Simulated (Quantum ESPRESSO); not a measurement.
System: BN, space group P6_3/mmc.

```
CELL_PARAMETERS angstrom
2.48907 0.00000 0.00000
-1.24454 2.15560 0.00000
0.00000 0.00000 6.48083
ATOMIC_POSITIONS crystal
B 0.33333 0.66667 0.25000
B 0.66667 0.33333 0.75000
N 0.33333 0.66667 0.75000
N 0.66667 0.33333 0.25000
```

Method: DFT LDA, scalar-relativistic, plane waves, PseudoDojo norm-conserving pseudopotentials (Quantum ESPRESSO 7.5). Settings: cutoff 84 Ry, 12×12×4 k-mesh, fixed occupations, response threshold 1.00e-18, field response on, 2×2×2 q-mesh.

The database entry behind the starting cell differs from later determinations by our own check (about 0.3 % short, minor phase), so it need not match the best structure at ambient conditions.

Question: Predict the high-frequency dielectric tensor.

With one main axis (hexagonal system), two principal values must be equal and the third, along that axis, is free. The principal values of the high-frequency dielectric tensor are 2.85, 4.85 and 4.85.

High-frequency dielectric tensor:

```
4.85 0.00 0.00
0.00 4.85 0.00
0.00 0.00 2.85
```

Measured cost of this study's runs, whether or not they are used above (LDA, BN, 4 atoms, k-mesh 12×12×4, cutoff 84 Ry), all on 4 MPI ranks of Arm Neoverse V1, shared host:

| program | run | q-mesh | wall time |
| --- | --- | --- | --- |
| Quantum ESPRESSO's pw.x | SCF | – | 14 s |
| Quantum ESPRESSO's ph.x | phonons by linear response | 2×2×2 | 22 min |

Each time is that of one step. Some steps read the files of earlier runs, which need not all be listed here.

[Host names and launcher messages were left out of these logs when they were recorded.]

[Logs are printed without paths, hosts, clocks, repeated set-up lines and the standing remarks that a program may print on its own settings, such as how far it seeks lower states.]

[Hosts, paths, dates, database ids (printed as entryN), source tags and the programs' standing remarks are cut or masked in the printed files.]
